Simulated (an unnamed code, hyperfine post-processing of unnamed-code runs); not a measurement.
# Hyperfine shifts in KCrF3 from spin-polarised DFT

Aim: the shifts that the unpaired electrons of Cr give to the NMR lines of 19F and 39K in KCrF3 at 320 K.

Program: the unnamed code. Level of theory: DFT, PBEsol+U, plane-wave PAW, default files (PAW set soft_2), collinear spin, scalar-relativistic. Results are calculated unless marked as measured.

In doubt: where a d or f shell is part filled, a hybrid can land on a higher state (unnamed code), so the values of those runs are not to be relied on.

### Step 1. Starting point

Symmetry: I4/mcm, No. 140, tetragonal system. Conventional cell: a = 6.052 Å, b = 6.052 Å, c = 8.022 Å, α = 90.00°, β = 90.00°, γ = 90.00°. Cr has 6 F at 1.97 to 2.31 Å nearest. Nearest to K lie 12 F at 2.94 to 3.03 Å. Nearest to F lie 2 Cr at 1.97 to 2.31 Å and 4 K at 2.94 Å. F has 2 Cr at 2.01 Å and 4 K at 3.03 Å nearest. Farther neighbours and most contacts between anions are not listed.

The cell is an entry of the Crystallography Open Database; it need not be the form that is stable at ambient conditions. The atoms were relaxed beforehand at this level of theory at fixed cell, with all moments parallel.

### Step 2. All moments parallel

The hyperfine field is read from the state with all Cr moments parallel, which stands for the saturated paramagnet. A Hubbard U holds the open shell closer to the ion than the plain functional does, which changes how much spin reaches the ligands.

The input, input.yaml:

```yaml
crystal:
  lattice:
    - [-3.02615, 3.02615, 4.01098]
    - [3.02615, -3.02615, 4.01098]
    - [3.02615, 3.02615, -4.01098]
  atoms:
    - { symbol: Cr, position: [0.0, 0.5, 0.5], spin: 4.0 }
    - { symbol: Cr, position: [0.5, 0.0, 0.5], spin: 4.0 }
    - { symbol: K, position: [0.75, 0.75, 0.0] }
    - { symbol: K, position: [0.25, 0.25, 0.0] }
    - { symbol: F, position: [0.7698947063, 0.7301052937, 0.5] }
    - { symbol: F, position: [0.2698947063, 0.7698947063, 0.0397894127] }
    - { symbol: F, position: [0.2301052937, 0.2698947063, 0.5] }
    - { symbol: F, position: [0.7301052937, 0.2301052937, 0.9602105873] }
    - { symbol: F, position: [0.25, 0.75, 0.5] }
    - { symbol: F, position: [0.75, 0.25, 0.5] }
magnetization:
  spin_polarized: true
kpoints:
  mp_grid: { grid: [6, 6, 6] }
scf:
  lower_state_search: "off"
  occupations: { method: fermi_dirac, width: 0.02 }
hamiltonian:
  xc: pbesol
  hubbard: [{ species: Cr, l: d, u_eff: 3.7 }]
output:
  efg:
    contact_densities: true
    quadrupole_moments_barn: { Cr: -0.15, K: 0.0603 }
  forces: false
  write_density: true
  write_potential: true
  elf: true
  volumetric_format: npy
```

Command:

```
$ dft run input.yaml --threads 4 --pin off --max-ram 8192MiB --backend cpu --events-out ev --progress --plain --runs-dir out
```

Numbers of over 12 decimals in the logs are rounded to 6 here.

What it wrote:

```text
[a pick of lines, long numbers rounded; other set-up, energy and force rows are left out]
Functional definition: PBEsol
Crystal: 10 atoms, lattice volume = 146.924 Å³
Basis set: ecut = 420 eV, 2909 PW (Γ)
Symmetry: 16 space group operations
Magnetic group: BNS 140.541 (UNI 1201), of the structure as read, at distance tolerance 5.3e-5 Å
k-points: 30 of 216
Functional: x = pbesol(κ = 0.804, μ = 0.123457), c = pbesol(β = 0.046)
SCF iter   1: F=—  HF=-14550.013843 eV  |F-HF|=—  |Δ(HF+E_count)|=         —  Δρ=1.40e-1 (↑1.40e-1 ↓8.82e-2)  dr2=6.09e1  dr2_m=2.25e0  M=8.000 μB ∫|m|=8.901 μB  β_m=0.30  ethr=3.10e-3  ⟨swp⟩=7.4  Hψ=14023  notcnv=0  defer=7
preconditioner: auto → Kerker (q_TF=auto, 2.505 Å⁻¹)  [metal: Δε(μ)=0.008 eV  Ē_g=12.813 eV  σ=0.020 eV  W_gap=0.10  n_scr=42 (ndim 8)  ℏωp=25.3 eV  f_vac=0.009  D(μ)=0.96/eV (n_scr^D=0)]
SCF iter   2: F=—  HF=-14538.649188 eV  |F-HF|=—  |Δ(HF+E_count)|=    1.14e1  Δρ=4.40e-2 (↑4.40e-2 ↓2.32e-2)  dr2=6.05e0  dr2_m=5.12e-1  M=8.000 μB ∫|m|=8.520 μB  β_m=0.30  ethr=3.10e-3  ⟨swp⟩=3.7  Hψ=7713  notcnv=0  defer=355
preconditioner: auto → Resta (q_TF=auto, 2.505 Å⁻¹)  ε∞=4.1  [insulator: Δε(μ)=0.064 eV  Ē_g=14.350 eV  σ=0.020 eV  W_gap=0.67  n_scr=42 (ndim 8)  ℏωp=25.3 eV  f_vac=0.013  D(μ)=0.86/eV (n_scr^D=0)  ε∞_Penn≈4.1]
SCF iter   3: F=—  HF=-14537.987970 eV  |F-HF|=—  |Δ(HF+E_count)|=   6.61e-1  Δρ=2.54e-2 (↑2.54e-2 ↓1.41e-2)  dr2=1.92e0  dr2_m=1.98e-1  M=8.000 μB ∫|m|=8.363 μB  β_m=0.50  ethr=3.10e-3  ⟨swp⟩=3.4  Hψ=5708  notcnv=0  defer=358
SCF iter   4: F=—  HF=-14538.371926 eV  |F-HF|=—  |Δ(HF+E_count)|=   3.84e-1  Δρ=1.06e-2 (↑1.06e-2 ↓6.27e-3)  dr2=3.93e-1  dr2_m=3.48e-2  M=8.000 μB ∫|m|=8.232 μB  β_m=0.59  ethr=2.18e-3  ⟨swp⟩=3.4  Hψ=6895  notcnv=0  defer=330
SCF iter   5: F=—  HF=-14538.466064 eV  |F-HF|=—  |Δ(HF+E_count)|=   9.41e-2  Δρ=3.74e-3 (↑3.74e-3 ↓2.57e-3)  dr2=4.85e-2  dr2_m=3.79e-3  M=8.000 μB ∫|m|=8.149 μB  β_m=0.74  ethr=4.47e-4  ⟨swp⟩=4.1  Hψ=6783  notcnv=0  defer=330
SCF iter   6: F=—  HF=-14538.460434 eV  |F-HF|=—  |Δ(HF+E_count)|=   5.63e-3  Δρ=1.17e-3 (↑1.17e-3 ↓8.81e-4)  dr2=6.69e-3  dr2_m=2.44e-4  M=8.000 μB ∫|m|=8.138 μB  β_m=0.82  ethr=5.51e-5  ⟨swp⟩=3.8  Hψ=5683  notcnv=0  defer=333
SCF iter   7: F=—  HF=-14538.460442 eV  |F-HF|=—  |Δ(HF+E_count)|=   8.23e-6  Δρ=6.04e-4 (↑6.04e-4 ↓5.88e-4)  dr2=1.32e-3  dr2_m=6.55e-6  M=8.000 μB ∫|m|=8.132 μB  β_m=0.78  ethr=7.60e-6  ⟨swp⟩=3.0  Hψ=6137  notcnv=0  defer=329
SCF iter   8: F=—  HF=-14538.460300 eV  |F-HF|=—  |Δ(HF+E_count)|=   1.43e-4  Δρ=2.91e-4 (↑2.91e-4 ↓2.06e-4)  dr2=2.06e-4  dr2_m=8.04e-6  M=8.000 μB ∫|m|=8.131 μB  β_m=0.77  ethr=1.50e-6  ⟨swp⟩=2.0  Hψ=5525  notcnv=0  defer=329
SCF iter   9: F=—  HF=-14538.460306 eV  |F-HF|=—  |Δ(HF+E_count)|=   5.99e-6  Δρ=5.99e-5 (↑5.99e-5 ↓3.26e-5)  dr2=8.45e-6  dr2_m=1.13e-6  M=8.000 μB ∫|m|=8.132 μB  β_m=0.86  ethr=2.35e-7  ⟨swp⟩=2.0  Hψ=4847  notcnv=0  defer=329
SCF iter  10: F=—  HF=-14538.460311 eV  |F-HF|=—  |Δ(HF+E_count)|=   5.03e-6  Δρ=3.50e-5 (↑3.50e-5 ↓1.59e-5)  dr2=2.08e-6  dr2_m=2.59e-7  M=8.000 μB ∫|m|=8.132 μB  β_m=0.84  ethr=9.60e-9  ⟨swp⟩=2.0  Hψ=5815  notcnv=0  defer=329
SCF iter  11: F=—  HF=-14538.460311 eV  |F-HF|=—  |Δ(HF+E_count)|=   3.41e-7  Δρ=1.14e-5 (↑1.14e-5 ↓5.60e-6)  dr2=2.78e-7  dr2_m=5.33e-8  M=8.000 μB ∫|m|=8.132 μB  β_m=0.92  ethr=2.37e-9  ⟨swp⟩=2.0  Hψ=5727  notcnv=0  defer=329
SCF iter  12: F=-14538.460312 eV  HF=-14538.460312 eV  |F-HF|=2.63e-8  |Δ(HF+E_count)|=   3.07e-7  Δρ=3.10e-6 (↑3.10e-6 ↓1.82e-6)  dr2=2.15e-8  dr2_m=3.43e-9  M=8.000 μB ∫|m|=8.132 μB  ethr=1.14e-10  ⟨swp⟩=12.0  Hψ=13427  notcnv=0
SCF 1 converged in 12 iterations: F = -14538.460312 eV  dr2 = 2.15e-8
SCF converged after 12 iterations
Magnetization: 8.0000 μB (48.0000 up, 40.0000 down)
Absolute magnetization: 8.1408 μB (∫|ρ↑−ρ↓|, with the PAW one-centre terms)
Per-site moments (μB) at R_I (Å): [(3.073761, 0.812430), (3.073761, 0.812430), (0.00312556, 1.211780), (0.00312556, 1.211780), (0.019800, 0.812430), (0.019800, 0.812430), (0.019800, 0.812430), (0.019800, 0.812430), (0.011229, 0.827264625), (0.011229, 0.827264625)]
Free energy (F): -14538.460312 eV
Fermi energy:    7.546198 eV
--- PAW observables at the nuclei: V_zz in 10²¹ V/m², potentials from the cell's mean, atoms counted from 1 ---
  atom   1  Cr V_zz =    -6.043055   η = 0.1667   by run symmetry: allowed   C_q = +21.9181 MHz
            electrostatic potential = -2855.336453 V   contact ρ = 76125.090243 e/Å³   contact ρ_s (e/Å³): all electrons -2.869495, valence +4.224172
  atom   2  Cr V_zz =    -6.043055   η = 0.1667   by run symmetry: allowed   C_q = +21.9181 MHz
            electrostatic potential = -2855.336453 V   contact ρ = 76125.090243 e/Å³   contact ρ_s (e/Å³): all electrons -2.869495, valence +4.224172
  atom   3  K  V_zz =    -0.139022   η = 0.0000   by run symmetry: allowed   C_q = -0.2027 MHz
            electrostatic potential = -2065.254024 V   contact ρ = 34664.736306 e/Å³   contact ρ_s (e/Å³): all electrons +0.017302, valence +0.018516
  atom   4  K  V_zz =    -0.139022   η = 0.0000   by run symmetry: allowed   C_q = -0.2027 MHz
            electrostatic potential = -2065.254024 V   contact ρ = 34664.736306 e/Å³   contact ρ_s (e/Å³): all electrons +0.017302, valence +0.018516
  atom   5  F  V_zz =    +7.047612   η = 0.0785   by run symmetry: allowed
            electrostatic potential = -736.714590 V   contact ρ = 3109.237246 e/Å³   contact ρ_s (e/Å³): all electrons +0.587363, valence +0.649837
  atom   6  F  V_zz =    +7.047612   η = 0.0785   by run symmetry: allowed
            electrostatic potential = -736.714590 V   contact ρ = 3109.237246 e/Å³   contact ρ_s (e/Å³): all electrons +0.587363, valence +0.649837
  atom   7  F  V_zz =    +7.047612   η = 0.0785   by run symmetry: allowed
            electrostatic potential = -736.714590 V   contact ρ = 3109.237246 e/Å³   contact ρ_s (e/Å³): all electrons +0.587363, valence +0.649837
  atom   8  F  V_zz =    +7.047612   η = 0.0785   by run symmetry: allowed
            electrostatic potential = -736.714590 V   contact ρ = 3109.237246 e/Å³   contact ρ_s (e/Å³): all electrons +0.587363, valence +0.649837
  atom   9  F  V_zz =    +9.255854   η = 0.0000   by run symmetry: allowed
            electrostatic potential = -736.222643 V   contact ρ = 3108.448408 e/Å³   contact ρ_s (e/Å³): all electrons -0.058768, valence -0.045254
  atom  10  F  V_zz =    +9.255854   η = 0.0000   by run symmetry: allowed
            electrostatic potential = -736.222643 V   contact ρ = 3108.448408 e/Å³   contact ρ_s (e/Å³): all electrons -0.058768, valence -0.045254
--- Band table (eV; the first three rows and the last of 60) ---
  k-point 0 ↑: bands = ["-65.2948", "-65.2944", "-37.0294", "-37.0294", "-36.9574", "-36.9432", "-36.4697", "-36.4697", "-23.1727", "-23.1421", "-17.4352", "-17.1478", "-16.7587", "-16.6755", "-16.6133", "-16.6133", "-6.8827", "-6.8384", "-6.8384", "-6.7308", "-6.7308", "-6.6811", "-1.1565", "0.0131", "0.0131", "0.0259", "0.1742", "0.2323", "0.5281", "0.5281", "0.5499", "1.8526", "1.8526", "2.1009", "2.1886", "2.1886", "2.1919", "2.2445", "2.3857", "2.3857", "4.1206", "4.1206", "4.4375", "5.5280", "5.5482", "5.5482", "5.6286", "6.1114", "8.7473", "9.5136", "10.0855", "12.3206", "12.3814", "12.3814", "12.4470", "12.5514", "14.6261", "14.9023"]
  k-point 1 ↑: bands = ["-65.2948", "-65.2944", "-37.0294", "-37.0294", "-36.9575", "-36.9431", "-36.4697", "-36.4697", "-23.1700", "-23.1466", "-17.4295", "-17.1499", "-16.7454", "-16.6850", "-16.6317", "-16.6158", "-6.8626", "-6.8222", "-6.7972", "-6.7299", "-6.7268", "-6.6765", "-1.1065", "-0.0554", "0.0717", "0.1093", "0.2478", "0.2503", "0.4893", "0.5372", "0.6539", "1.6808", "1.7336", "1.9139", "1.9870", "1.9936", "2.1362", "2.2961", "2.3122", "2.3819", "4.1231", "4.3430", "4.6154", "5.4189", "5.4489", "5.5382", "5.7912", "6.1243", "8.9017", "9.5703", "10.0462", "12.4375", "12.5575", "12.6450", "12.7097", "12.7269", "14.4825", "14.5375"]
  k-point 2 ↑: bands = ["-65.2952", "-65.2943", "-37.0295", "-37.0294", "-36.9575", "-36.9431", "-36.4697", "-36.4697", "-23.1647", "-23.1552", "-17.4204", "-17.1537", "-16.7442", "-16.7116", "-16.6305", "-16.6206", "-6.8217", "-6.7894", "-6.7280", "-6.7188", "-6.7128", "-6.6674", "-1.0388", "-0.1948", "0.0373", "0.1607", "0.2907", "0.3475", "0.5662", "0.8317", "0.9287", "1.2571", "1.4296", "1.5981", "1.8562", "1.9282", "2.0194", "2.0855", "2.1257", "2.3740", "4.1282", "4.7206", "4.9467", "5.2106", "5.2604", "5.5271", "5.8611", "6.0340", "8.7712", "10.0285", "10.4866", "12.6389", "12.7614", "12.9608", "13.3010", "13.3840", "13.8068", "14.3795"]
  k-point 29 ↓: bands = ["-61.5039", "-61.5038", "-33.6501", "-33.6501", "-33.3680", "-33.3430", "-32.2425", "-32.2425", "-23.1528", "-23.1410", "-17.2513", "-17.0987", "-16.8041", "-16.5679", "-16.5679", "-16.5165", "-6.7559", "-6.7559", "-6.7458", "-6.6859", "-6.6859", "-6.6333", "-0.3391", "0.0811", "0.5945", "0.9827", "1.0076", "1.0076", "1.0098", "1.3129", "1.3129", "1.4414", "1.4414", "1.5225", "1.9413", "1.9413", "1.9712", "2.1631", "2.1631", "2.5067", "10.8824", "11.3596", "11.4137", "11.4444", "11.4444", "11.7627", "11.7627", "11.9606", "11.9654", "12.1034", "12.7170", "13.2018", "13.3726", "13.4436", "13.9432", "14.0493", "14.0493", "14.6548"]
Occupation matrices written to <dir>
```

Elapsed: 11 s, on 4 threads of Arm Neoverse V2, shared host; peak memory 0.84 GiB; 41 s of CPU time.

The cell holds 8.00 μB on 2 Cr, so S = 2.00. The contact field is B = (2μ₀/3) μB ρ_s, 7.769 T for 1 e/Å³, and A_iso = γB/(2πS) sums over all ions. The valence part leaves out the polarisation of the shells that the files keep in the core (H has none; for Li and Na most or all inner electrons count as valence):

```
site  atom  atoms in cell                           links to Cr  field (T)  valence part (T)  A_iso (MHz)
F(1)     5              4      bonded to 2 Cr at 1.97 to 2.31 Å       4.56              5.05         91.4
F(2)     9              2              bonded to 2 Cr at 2.01 Å     -0.457            -0.352        -9.15
   K     3              2  8 Cr through links of 87 to 93° (24)      0.134             0.144        0.134
```

Spin density in the ac plane of the conventional cell at fractional y = 0.000, with atoms of Cr and K and F within 0.2 Å of it.

Values in e/Å³, 12 rows by 16 columns, each cell a mean:
```
0.0 0.0 0.0 0.0 0.0 0.1 0.6 1.8 2.2 1.1 0.3 0.1 0.0 0.0 0.0 0.0
0.0 0.0 0.0 0.0 0.0 0.0 0.1 0.1 0.0 0.1 0.0 0.0 0.0 0.0 0.0 0.0
0.0 0.0 0.0 0.0 0.0 0.0 0.0 0.0 0.0 0.0 0.0 0.0 0.0 0.0 0.0 0.0
0.0 0.0 0.0 0.0 0.0 0.0 0.0 0.0 0.0 0.0 0.0 0.0 0.0 0.0 0.0 0.0
0.0 0.0 0.0 0.0 0.0 0.0 0.1 0.2 0.1 0.1 0.1 0.0 0.0 0.0 0.0 0.0
0.0 0.0 0.0 0.0 0.0 0.2 0.8 2.6 3.4 1.5 0.3 0.1 0.0 0.0 0.0 0.0
0.0 0.0 0.0 0.0 0.0 0.1 0.6 1.8 2.2 1.1 0.3 0.1 0.0 0.0 0.0 0.0
0.0 0.0 0.0 0.0 0.0 0.0 0.1 0.1 0.0 0.1 0.0 0.0 0.0 0.0 0.0 0.0
0.0 0.0 0.0 0.0 0.0 0.0 0.0 0.0 0.0 0.0 0.0 0.0 0.0 0.0 0.0 0.0
0.0 0.0 0.0 0.0 0.0 0.0 0.0 0.0 0.0 0.0 0.0 0.0 0.0 0.0 0.0 0.0
0.0 0.0 0.0 0.0 0.0 0.0 0.1 0.2 0.1 0.1 0.1 0.0 0.0 0.0 0.0 0.0
0.0 0.0 0.0 0.0 0.0 0.2 0.8 2.6 3.4 1.5 0.3 0.1 0.0 0.0 0.0 0.0
```
Columns run along a (6.1 Å), rows up along c (8.0 Å), edges of the conventional cell, whose origin can differ from the input's. Atoms in or near the plane, at fractional coordinates: Cr at (0.50, 0.00), Cr at (0.50, 0.50), K at (0.00, 0.75), K at (0.00, 0.25), F at (0.50, 0.25), F at (0.50, 0.75).

### Step 3. Spin flips

Above the ordering point the moments are not free: their couplings set the Weiss constant, which scales every shift. Reversing one ion measures these couplings, and shows at once how much of each shift that ion sends.

Edit input.yaml of step 2 so:

```diff
@@ -6,4 +6,4 @@
   atoms:
-    - { symbol: Cr, position: [0.0, 0.5, 0.5], spin: 4.0 }
-    - { symbol: Cr, position: [0.5, 0.0, 0.5], spin: 4.0 }
+    - { symbol: Cr, position: [0.0, 0.5, 0.5], spin: -3.1 }
+    - { symbol: Cr, position: [0.5, 0.0, 0.5], spin: 3.1 }
     - { symbol: K, position: [0.75, 0.75, 0.0] }
@@ -31,5 +31 @@
   forces: false
-  write_density: true
-  write_potential: true
-  elf: true
-  volumetric_format: npy
```

What it wrote:

```text
[a pick of lines, long numbers rounded; other set-up, energy and force rows are left out]
[...]
atom   1  Cr V_zz =    -6.665229   η = 0.0443   by run symmetry: allowed   C_q = +24.1747 MHz
[...]
atom   2  Cr V_zz =    -6.665405   η = 0.0443   by run symmetry: allowed   C_q = +24.1753 MHz
[...]
atom   3  K  V_zz =    -0.138015   η = 0.0012   by run symmetry: allowed   C_q = -0.2012 MHz
[...]
atom   4  K  V_zz =    -0.138015   η = 0.0012   by run symmetry: allowed   C_q = -0.2012 MHz
[...]
atom   5  F  V_zz =    +6.722864   η = 0.0817   by run symmetry: allowed
[...]
atom   6  F  V_zz =    +6.722999   η = 0.0817   by run symmetry: allowed
[...]
atom   7  F  V_zz =    +6.722864   η = 0.0817   by run symmetry: allowed
[...]
atom   8  F  V_zz =    +6.722999   η = 0.0817   by run symmetry: allowed
[...]
atom   9  F  V_zz =    +9.154343   η = 0.0000   by run symmetry: allowed
[...]
atom  10  F  V_zz =    +9.154343   η = 0.0000   by run symmetry: allowed
[...]
Occupation matrices written to <dir>
```

Elapsed: 14 s, on 4 threads; peak memory 1 GiB.

The parallel state has -14538.4603 eV at zero smearing. Each flip reverses one ion with all its periodic images. It gives an energy and, by half the change of the contact field, the share of that set of ions in each shift at 320 K (ppm; atoms of one site can get unlike shares):

```csv
atom reversed,energy (eV),change (meV),F(1),F(2),K
Cr1,-14538.4094,50.9,-887 / 20000,-959,282
```

In mean-field theory Θ = ΔE (S + 1) / (6 S k_B): Θ = 148 K. Couplings between an ion and its own images are missing, but in this cell they lie beyond the nearest magnetic neighbours. Θ = 0 is used for the shifts.

### Step 4. Other levels of theory

Spin transfer to the ligands hangs on how far the functional delocalises the open shell, so other levels show how much the fields depend on it.

Contact fields (T) with all moments parallel; times on 4 threads of Arm Neoverse V2, shared host. B3LYP ran on a 4×4×4 mesh, against 6×6×6 for the first row.

| level | moment (μB) | time | F(1) | F(2) | K |
| --- | --- | --- | --- | --- | --- |
| PBEsol +U Cr 3.7 eV | 8.00 | 11 s | 4.56 | -0.457 | 0.134 |
| PBEsol +U Cr 4.5 eV | 8.00 | 8.8 s | 4.20 | -0.506 | 0.112 |
| LDA +U Cr 4.5 eV | 8.00 | 13 s | 3.86 | -1.04 | 0.0386 |
| B3LYP (in doubt) | 8.00 | 73 s | 5.83 | 0.884 | 0.00933 |

### Step 5. From fields to shifts

The shift is δ = B · g μB (S + 1) / (3 k_B (T − Θ)) with g = 2; at 320 K and Θ = 0 K one tesla gives 4198 ppm. The anisotropy is a sum over point dipoles on the Cr ions, scaled alike; on atoms bound to Cr, spin in their own p shell adds an anisotropy that this leaves out.

```
site  nucleus  δ_iso (ppm)  with the calculated Θ  reduced anisotropy (ppm)  asymmetry
F(1)      19F        19200                  35600                      6200       0.03
F(2)      19F        -1920                  -3560                      7330       0.00
   K      39K          564                   1050                      -155       0.00
```

The reduced anisotropy is δ_zz − δ_iso, with zz the principal value farthest from δ_iso. The Weiss constant adds its own doubt: exchange couplings from semilocal functionals with a U can miss even their sign, and a Θ lower by 100 K would lower every shift by 24 %.

### Step 6. Outcome

```
spin of Cr                                   : 2.00
Weiss constant, mean field (rough, not used) : 148 K
19F contact shift at 320 K, Θ = 0 K          : 19200, -1920 ppm
39K contact shift at 320 K, Θ = 0 K          : 564 ppm
```

At 320 K the Cr moments shift 19F on F(1) by 19200 ppm, 19F on F(2) by -1920 ppm and 39K on K by 564 ppm, scaled with a pure Curie law. No measured Weiss constant is at hand, and the one from single flips is too rough to scale with, so the shifts are given for a pure Curie law; each 30 K of Θ would move them by about 9 %. The calculated Θ of 148 K would multiply them by 1.86. Over the levels shown that keep the moment and carry no mark, the field at F(1) runs from 3.86 T (LDA +U Cr 4.5 eV) to 4.56 T (PBEsol +U Cr 3.7 eV). 2 further runs of this session (trial settings, or flips that did not finish) are not shown. All this holds only well above the ordering temperature and the strongest exchange, neither of which is computed. The orbital (chemical) shift and the pseudocontact shift from g anisotropy are not included. For anions bound to the magnetic ion the point-dipole anisotropy lacks the spin in their own p orbitals, and their lines are broad and relax fast. The dipole sum is for a spherical crystallite; bulk susceptibility, which broadens real lines, and quadrupolar couplings are left out.

[Logs are printed without paths, hosts, clocks, repeated set-up lines and the standing remarks that a program may print on its own settings, such as how far it seeks lower states.]

[Hosts, paths, dates, database ids (printed as entryN), source tags and the programs' standing remarks are cut or masked in the printed files.]
